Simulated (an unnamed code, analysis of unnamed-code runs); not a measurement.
# V_F in ScOF (P2_1/c), charge 0, part 2 of 2

Aim: the structure, spin and electronic states of V_F in ScOF (P2_1/c) with charge 0. The model is a cell of 144 host atoms with 1 F taken out.

unnamed code; plane-wave PAW DFT, PBEsol; relaxation and single points of a defect supercell.

So far: The starting structure; Relaxation, PBEsol.

### Step 3. Single point

Level of this step: plane-wave PAW DFT, PBEsol; single point of a neutral defect supercell on the structure relaxed with PBEsol (unnamed code).

This run also reports how far each state near the gap is spread, and the spin density at the nuclei.

q0_M1.point/input.yaml reads:

```yaml
crystal:
  checkpoint: "../q0_M1.relax_smeared.run"
  host: checkpoint
basis:
  ecutwfc: 420
  xc_grid: 2
hamiltonian:
  xc: pbesol
kpoints:
  mp_grid: { grid: [1, 1, 1] }
magnetization:
  spin_polarized: true
  initial_magnetization: 1
  spin_locking: { lock_magnetization: hard }
scf:
  occupations: { method: fermi_dirac, width: 0.01 }
  max_iter: 60
output:
  forces: true
  eigenvalues: true
  charged_corrections:
    epsilon: [[3.33, 0.0, -0.09], [0.0, 4.06, 0.0], [-0.09, 0.0, 3.96]]
    static_epsilon: [[9.23, 0.0, -0.78], [0.0, 15.47, 0.0], [-0.78, 0.0, 14.34]]
    defect_position: [0.423332, 0.451965, 0.32953]
  eigenstates: { localisation: true }
  populations: true
  efg: {}
  band_densities: [{ bands: [v1, v1] }, { bands: [c1, c1] }]
  write_density: true
  write_potential: true
  volumetric_format: npy
checkpoint:
  read: "../q0_M1.relax_smeared.run"
  write: "../q0_M1.point.run"
  compress: false
  write_wavefunctions: false
  write_every: 100000
```

Command:

```console
dft run input.yaml --threads 4 --pin off --max-ram 15073MiB --backend cpu --events-out ev --progress --plain --runs-dir out
```

Numbers of over 12 decimals in the logs are rounded to 6 here.

What it wrote:

```text
[...]
crystal.checkpoint: the structure is that of <dir>, a `relax` run, at its step 5: its result, under pbesol at a charge of 0 e; 143 atoms read, 0 with a starting moment; crystal.structure_sha256 for this input is
[...]
Crystal: 143 atoms, lattice volume = 1627.194 Å³
Basis set: ecut = 420 eV, 31801 PW (Γ), exchange–correlation on 160×200×144 points (8 copies of the dense FFT grid, shifted against one another)
Bands: 716, of which v1, the nominal top of the filled ones, is band 573 counted from 1 (572 counted from 0)
Symmetry: 1 space group operations
[...]
k-points: 1
[...]
Starting moments: Σ|m| = 1 μB on 143 of 143 sites; this step starts from the density that it was given
[...]
SCF iter   1: F=—  HF=-166176.628315 eV  |F-HF|=—  |Δ(HF+E_count)|=         —  Δρ=1.37e-6 (↑1.37e-6 ↓1.36e-6)  dr2=9.65e-8  dr2_m=1.14e-10  M=1.000 μB ∫|m|=1.032 μB  β_m=0.30  ethr=2.67e-11  ⟨swp⟩=7.0  Hψ=3639  notcnv=0
[...]
spin=Collinear: Resta preconditioning applied to the charge; magnetization (m = ρ↑ − ρ↓) channel mixes plain (no charge-response kernel on spin).
SCF iter   2: F=-166176.628315 eV  HF=-166176.628315 eV  |F-HF|=3.96e-9  |Δ(HF+E_count)|=  1.16e-10  Δρ=9.21e-7 (↑9.21e-7 ↓9.15e-7)  dr2=5.14e-8  dr2_m=7.08e-11  M=1.000 μB ∫|m|=1.032 μB  ethr=8.43e-12  ⟨swp⟩=9.0  Hψ=6468  notcnv=0
SCF 1 converged in 2 iterations: F = -166176.628315 eV  dr2 = 5.14e-8
[...]
SCF converged after 2 iterations
Magnetization: 1.0000 μB (573.0000 up, 572.0000 down)
Absolute magnetization: 1.0338 μB (∫|ρ↑−ρ↓|, with the PAW one-centre terms)
[...]
Per-site moments (μB) at R_I (Å): [(3.6076526427020456e-5, 0.850440), (3.321847920715071e-6, 0.849788), (0.000854357, 0.849864), [... 140 left out ...]
Free energy (F): -166176.628315 eV
[...]
Internal energy: -166176.628315 eV  (E = F + TS)
E sigma→0 (E₀):  -166176.628315 eV
Fermi energy:    11.405476 (↑ 11.424972, ↓ 9.629591) eV
[...]
--- Forces (eV/Å), atoms counted from 1 ---
  atom   1  Sc    -0.00154091     0.00523430     0.00032277
  atom   2  Sc     0.00141796    -0.00019685     0.00003039
  [... 5 atoms left out ...]
  atom   8  Sc    -0.00315338     0.00192532    -0.00114705
  [... 1 atom left out ...]
  atom  10  Sc     0.00056368     0.00504880    -0.00179149
  [... 9 atoms left out ...]
  atom  20  O      0.00144869    -0.00383124     0.00271147
  [... 6 atoms left out ...]
  atom  27  F      0.00245358    -0.00305386    -0.00000963
  [... 6 atoms left out ...]
  atom  34  F      0.00162789    -0.00210712    -0.00041362
  [... 35 atoms left out ...]
  atom  70  F      0.00236767    -0.00269448     0.00094594
  [... 2 atoms left out ...]
  atom  73  Sc    -0.00000475     0.00095393    -0.00000747
  [... 13 atoms left out ...]
  atom  87  O     -0.00107345    -0.00166394     0.00048696
  [... 12 atoms left out ...]
  atom 100  F      0.00100561     0.00102666     0.00124246
  [... 2 atoms left out ...]
  atom 103  F      0.00217349    -0.00023022     0.00007749
  [... 40 atoms left out ...]
  max |Σ_I F_I| component: 5.04e-5 eV/Å
--- PAW observables at the nuclei: V_zz in 10²¹ V/m², potentials from the cell's mean, atoms counted from 1 ---
  [... 14 lines on atoms farther from the defect left out ...]
  atom   8  Sc V_zz =    +3.408228   η = 0.2186   by run symmetry: allowed
            electrostatic potential = -2369.012699 V   contact ρ = 48427.260876 e/Å³   contact ρ_s (e/Å³): all electrons +0.760060, valence +0.899934
  [... 2 lines on atoms farther from the defect left out ...]
  atom  10  Sc V_zz =    +3.380943   η = 0.3986   by run symmetry: allowed
[...]
atom  20  O  V_zz =    +0.691820   η = 0.1697   by run symmetry: allowed
[...]
atom  27  F  V_zz =    +3.770715   η = 0.9405   by run symmetry: allowed
[...]
atom  34  F  V_zz =    -4.009369   η = 0.8189   by run symmetry: allowed
[...]
atom  70  F  V_zz =    -3.831326   η = 0.8973   by run symmetry: allowed
[...]
atom  73  Sc V_zz =    -2.645379   η = 0.7299   by run symmetry: allowed
[...]
atom  87  O  V_zz =    -0.933450   η = 0.3437   by run symmetry: allowed
[...]
atom 100  F  V_zz =    -3.805747   η = 0.9633   by run symmetry: allowed
[...]
atom 103  F  V_zz =    -4.320991   η = 0.7954   by run symmetry: allowed
[...]
--- Band table (eV) ---
[...]
--- Löwdin populations: 143 sites ---
  site symbol       q [e]    m [muB]
     0     Sc      9.7808     0.0003
     1     Sc      9.7801     0.0000
  [... 5 atoms left out ...]
     7     Sc      9.9131     0.3045
  [... 1 atom left out ...]
     9     Sc      9.8943     0.2420
  [... 9 atoms left out ...]
    19      O      6.6768    -0.0025
  [... 6 atoms left out ...]
    26      F      7.4784     0.0033
  [... 6 atoms left out ...]
    33      F      7.4774     0.0034
  [... 35 atoms left out ...]
    69      F      7.4773     0.0060
  [... 2 atoms left out ...]
    72     Sc      9.8897     0.2291
  [... 13 atoms left out ...]
    86      O      6.6758     0.0014
  [... 12 atoms left out ...]
    99      F      7.4781     0.0029
  [... 2 atoms left out ...]
   102      F      7.4720     0.0028
  [... 40 atoms left out ...]
  spilling = 0.002897 (of n_electrons = 1145.000000)
--- Band densities, each state counted as filled ---
  window                                       electrons  max residual (eV)  cut levels
  bands: [v1, v1]                    1.000000 + 1.000000             1.0e-4           0
  bands: [c1, c1]                    1.000000 + 1.000000             1.2e-5           0
```

The job ended after 1.7 min (4 threads of Arm Neoverse V1, shared host; peak memory 5.2 GiB).

States next to the filling edge at the first k-point, on the run's own zero (eigenstates.tsv). The participation number counts the atoms that a state is spread over, of 143; bands count from 0.

| spin | band | energy (eV) | occupation | participation | largest share on | share |
| --- | --- | --- | --- | --- | --- | --- |
| down | 566 | 7.326 | 1.00 | 43.2 | O86 | 0.06 |
| down | 567 | 7.326 | 1.00 | 40.9 | O122 | 0.06 |
| down | 568 | 7.336 | 1.00 | 25.6 | O125 | 0.07 |
| down | 569 | 7.338 | 1.00 | 26.5 | O21 | 0.06 |
| down | 570 | 7.344 | 1.00 | 25.7 | O123 | 0.09 |
| down | 571 | 7.347 | 1.00 | 22.1 | O20 | 0.08 |
| down | 572 | 11.902 | 0.00 | 14.6 | Sc8 | 0.15 |
| down | 573 | 11.946 | 0.00 | 80.3 | Sc75 | 0.02 |
| down | 574 | 12.043 | 0.00 | 50.7 | Sc81 | 0.04 |
| down | 575 | 12.053 | 0.00 | 50.5 | Sc46 | 0.05 |
| down | 576 | 12.062 | 0.00 | 49.6 | Sc43 | 0.05 |
| up | 567 | 7.325 | 1.00 | 42.9 | O122 | 0.06 |
| up | 568 | 7.335 | 1.00 | 25.4 | O125 | 0.07 |
| up | 569 | 7.336 | 1.00 | 26.4 | O21 | 0.06 |
| up | 570 | 7.342 | 1.00 | 26.5 | O123 | 0.09 |
| up | 571 | 7.345 | 1.00 | 22.4 | O55 | 0.08 |
| up | 572 | 10.909 | 1.00 | 7.5 | Sc8 | 0.24 |
| up | 573 | 11.941 | 0.00 | 81.2 | Sc9 | 0.02 |
| up | 574 | 12.029 | 0.00 | 43.1 | Sc10 | 0.08 |
| up | 575 | 12.039 | 0.00 | 48.9 | Sc11 | 0.05 |
| up | 576 | 12.050 | 0.00 | 42.2 | Sc38 | 0.05 |
| up | 577 | 12.060 | 0.00 | 63.7 | Sc72 | 0.04 |

Under PBEsol at the zone centre alone, the highest filled state is spin up, spread over 7 of 143 atoms, and the lowest empty one, 0.99 eV above it, is spin down, spread over 15 of 143 atoms.

Valence electrons by atom (Löwdin), nearest atoms first, with the excess over far atoms of the same element, which can also hold differences between inequivalent host sites (the log counts sites from 0):

| atom | distance from the centre (Å) | electrons | excess |
| --- | --- | --- | --- |
| Sc8 | 2.13 | 9.913 | 0.133 |
| Sc10 | 2.22 | 9.894 | 0.114 |
| Sc73 | 2.28 | 9.890 | 0.109 |
| O87 | 2.46 | 6.676 | 0.002 |
| F103 | 2.52 | 7.472 | -0.006 |
| F34 | 2.70 | 7.477 | -0.001 |
| F70 | 2.70 | 7.477 | -0.001 |
| F27 | 2.73 | 7.478 | 0.000 |

The largest moments in the atoms' spheres: Sc8 0.09, Sc73 0.07, Sc10 0.07, F70 0.01, O87 0.01, F103 0.01 μB.

Contact couplings A = (2/3) μ0 ge μB gN μN ρs / (2S h), for each element's most abundant magnetic isotope:

| atom | isotope | distance from the centre (Å) | contact spin density (e/Å³) | A (MHz) |
| --- | --- | --- | --- | --- |
| Sc8 | 45Sc | 2.13 | 0.760 | 122.5 |
| F70 | 19F | 2.70 | 0.134 | 83.2 |
| F34 | 19F | 2.70 | 0.130 | 81.3 |
| Sc10 | 45Sc | 2.22 | 0.471 | 76.0 |
| F100 | 19F | 2.74 | 0.0912 | 56.8 |
| F27 | 19F | 2.73 | 0.0783 | 48.8 |
| Sc73 | 45Sc | 2.28 | 0.282 | 45.5 |
| F103 | 19F | 2.52 | 0.0716 | 44.7 |
| Sc4 | 45Sc | 4.08 | 0.0464 | 7.5 |
| F30 | 19F | 3.84 | 0.0108 | 6.8 |

Spin density in the bc plane at fractional x = 0.423, through the centre, with atoms of Sc and O and F within 0.45 Å of it.

Values in e/Å³, 13 rows by 16 columns, each cell a mean:
```
0.000 0.000 0.000 0.000 0.000 0.000 0.000 0.000 0.000 0.000 0.000 0.000 0.000 0.000 0.000 0.000
0.000 0.000 0.000 0.000 0.000 0.000 0.000 0.000 0.000 0.000 0.000 0.000 0.000 0.000 0.000 0.000
0.000 0.000 0.000 0.000 0.000 0.000 0.000 0.000 0.000 0.000 0.000 0.000 0.000 0.000 0.000 0.000
0.000 0.000 0.000 0.000 0.000 0.000 0.000 0.000 0.000 0.000 0.000 0.000 0.000 0.000 0.000 0.000
0.000 0.000 0.000 0.000 0.000 0.000 0.000 0.000 0.001 0.000 0.000 0.000 0.001 0.000 0.000 0.000
0.000 0.000 0.000 0.000 0.000 0.000 0.003 0.001 0.001 0.000 0.000 0.000 0.000 0.000 0.000 0.000
0.000 0.000 0.000 0.000 0.000 0.001 0.005 0.007 0.005 0.001 0.001 0.000 0.000 0.000 0.000 0.000
0.000 0.000 0.000 0.000 0.000 0.005 0.026 0.036 0.017 0.003 0.000 0.000 0.000 0.000 0.000 0.000
0.000 0.000 0.000 0.000 0.000 0.008 0.041 0.065 0.034 0.005 0.000 0.000 0.000 0.000 0.000 0.000
0.000 0.000 0.000 0.000 0.000 0.005 0.026 0.059 0.047 0.004 0.001 0.000 0.000 0.000 0.000 0.000
0.000 0.000 0.000 0.000 0.000 0.001 0.005 0.019 0.032 0.006 0.000 0.001 0.001 0.000 0.000 0.000
0.000 0.000 0.000 0.000 0.000 0.000 0.000 0.000 0.014 0.009 0.000 0.000 0.001 0.000 0.000 0.000
0.000 0.000 0.000 0.000 0.000 0.000 0.000 0.000 0.000 0.001 0.003 0.000 0.001 0.000 0.000 0.000
```
Columns run along b (14.5 Å), rows up along c (10.4 Å). Atoms in or near the plane, at fractional coordinates: Sc at (0.04, 0.14), Sc at (0.27, 0.11), O at (0.16, 0.01), O at (0.16, 0.26), Sc at (0.04, 0.64), Sc at (0.27, 0.61), O at (0.16, 0.51), O at (0.16, 0.76), F at (0.45, 0.83), Sc at (0.54, 0.14), Sc at (0.77, 0.11), O at (0.66, 0.00), O at (0.66, 0.26), F at (0.95, 0.33) and more.

Valence density in the bc plane at fractional x = 0.423, through the centre, with atoms of Sc and O and F within 0.45 Å of it. It is the smooth field of the valence electrons, not physical close to the nuclei.

Ten steps, logarithmic in the rise over the least value, from '0' (0 e/Å³) to '9' (10 e/Å³), each cell a mean:
```
00013687531110000000000025787421110000100
00001344310000001222100012454210000001221
20001122110000013576310001222100000014665
41001333210000014799620012332100000026998
41013676420000013799631124675310000025898
32124798631000001355421136897420000002454
34544677632110000112245435787422100000122
57864344445642111111368753454356531111112
57874222368885234432468863222478863244422
35654333368986346652246653333479974356642
11234676446774235642112235775457763245531
00024798633332112321000136897433321122210
00013687531110000100000025786421110000100
00001344311000000000000012454210000001221
20000122100000000000000001222100000014665
41002333210000000000000012332100000026998
41013676420000000000000124675310000025898
32124788631000000000111136897420000002455
34544687632110000001245435787421100000122
57864344445642111111368753444356531111112
57874222368885234432478863222478863244422
35664343368986346652246653333479974356642
11234676446774235542112335675457763245531
00024798633331112221000136897433321122210
```
Columns run along b (14.5 Å), rows up along c (10.4 Å). Atoms in or near the plane, at fractional coordinates: Sc at (0.04, 0.14), Sc at (0.27, 0.11), O at (0.16, 0.01), O at (0.16, 0.26), Sc at (0.04, 0.64), Sc at (0.27, 0.61), O at (0.16, 0.51), O at (0.16, 0.76), F at (0.45, 0.83), Sc at (0.54, 0.14), Sc at (0.77, 0.11), O at (0.66, 0.00), O at (0.66, 0.26), F at (0.95, 0.33) and more.

Electrostatic potential energy in the bc plane at fractional x = 0.423, through the centre, with atoms of Sc and O and F within 0.45 Å of it. With pseudopotentials it is smooth inside the atoms' cores, unlike the true potential.

Ten even steps from '0' (-44 eV) to '9' (14 eV), each cell a mean:
```
99999523799999999999999998424899999999999
99999988999999999999999999988999999999999
99999999999999999757999999999999999999658
99999999999999999312699999999999999996213
89999645899999999512699998547999999998313
88898301599999999977888896103899999999878
76578633688889999999865677424888899999998
52137888875468999998631258888864578999998
51026899740015898898630047998620037998998
75457899840004786589864468998610026875698
88788545863236897689987787447752247887799
99998301687778999999999995103887778999999
99999523799999999999999998325899999999999
99999988999999999999999999888999999999999
99999999999999999999999999999999999999658
99999999999999999999999999999999999996213
89999645899999999999999998547999999998313
88898301699999999999988996103899999999878
76678523688889999999866687424888899999998
52136888875468999998631258888864578999998
51026899740015898898630047998620037998998
75357899840004886589863368898620026875698
88788545863236898799987787447752247887799
99998301687778999999999996103887778999999
```
Columns run along b (14.5 Å; values clipped at the 3rd and 97th percentile), rows up along c (10.4 Å). Atoms in or near the plane, at fractional coordinates: Sc at (0.04, 0.14), Sc at (0.27, 0.11), O at (0.16, 0.01), O at (0.16, 0.26), Sc at (0.04, 0.64), Sc at (0.27, 0.61), O at (0.16, 0.51), O at (0.16, 0.76), F at (0.45, 0.83), Sc at (0.54, 0.14), Sc at (0.77, 0.11), O at (0.66, 0.00), O at (0.66, 0.26), F at (0.95, 0.33) and more.

From the caveats of place-levels on the PBEsol run of this state at the zone centre alone, each cut to its opening words:

- charge 0 (1 μB): its only k-point is the zone centre, where a defect's energies can be off by tenths of an eV or more
- charge 0 (1 μB): flagged: stability check not made

### Step 4. Results

```json
{"charge": "0", "total moment": "1.00 μB, locked in the input", "energy gained in the first finished relaxation of this state as set up": "5.54 eV, from the randomly displaced start", "largest displacement from the ideal sites": "0.09 Å", "atoms nearest to the centre": "Sc 2.13, Sc 2.22, Sc 2.28, O 2.46, F 2.52, F 2.70, F 2.70, F 2.73, F 2.74 Å", "highest filled state at the first k-point": "spin up, spread over 7 of 143 atoms", "lowest empty state at the first k-point": "0.99 eV above it, spin down, spread over 15 of 143 atoms", "largest contact hyperfine coupling": "122 MHz (45Sc, Sc8)"}
```

What this shows: At charge 0 the cell relaxes by 5.54 eV from its start (a figure that depends in part on that start) in its first finished relaxation; after the last one (PBEsol) atoms stand up to 0.09 Å from the ideal sites; at the first k-point the highest filled state is spread over 7 of 143 atoms and the lowest empty one lies 0.99 eV above it. place-levels (PBEsol) holds charge 0 at 1 μB, and puts (+1/0) at 3.77 eV above the valence top, with a gap of 4.55 eV. The energy fell by 5.543 eV from the randomly displaced start; against the sites as typed, O87 ends farthest off, by 0.09 Å, once the mean shift is taken out. Limits: sampling at the zone centre alone can move energies of charged and open-shell states by tenths of an eV or more in cells of this size; PBEsol makes the gap too small and tends to spread out bound carriers.

[Logs are printed without paths, hosts, clocks, repeated set-up lines and the standing remarks that a program may print on its own settings, such as how far it seeks lower states.]

[Hosts, paths, dates, database ids (printed as entryN), source tags and the programs' standing remarks are cut or masked in the printed files.]

[A defect's name tells the site on which it was built; relaxed atoms can leave that site.]

[For some hosts the program warned that the k-mesh of the response run may be too coarse for force constants and the static dielectric constant; such warnings are not shown here.]
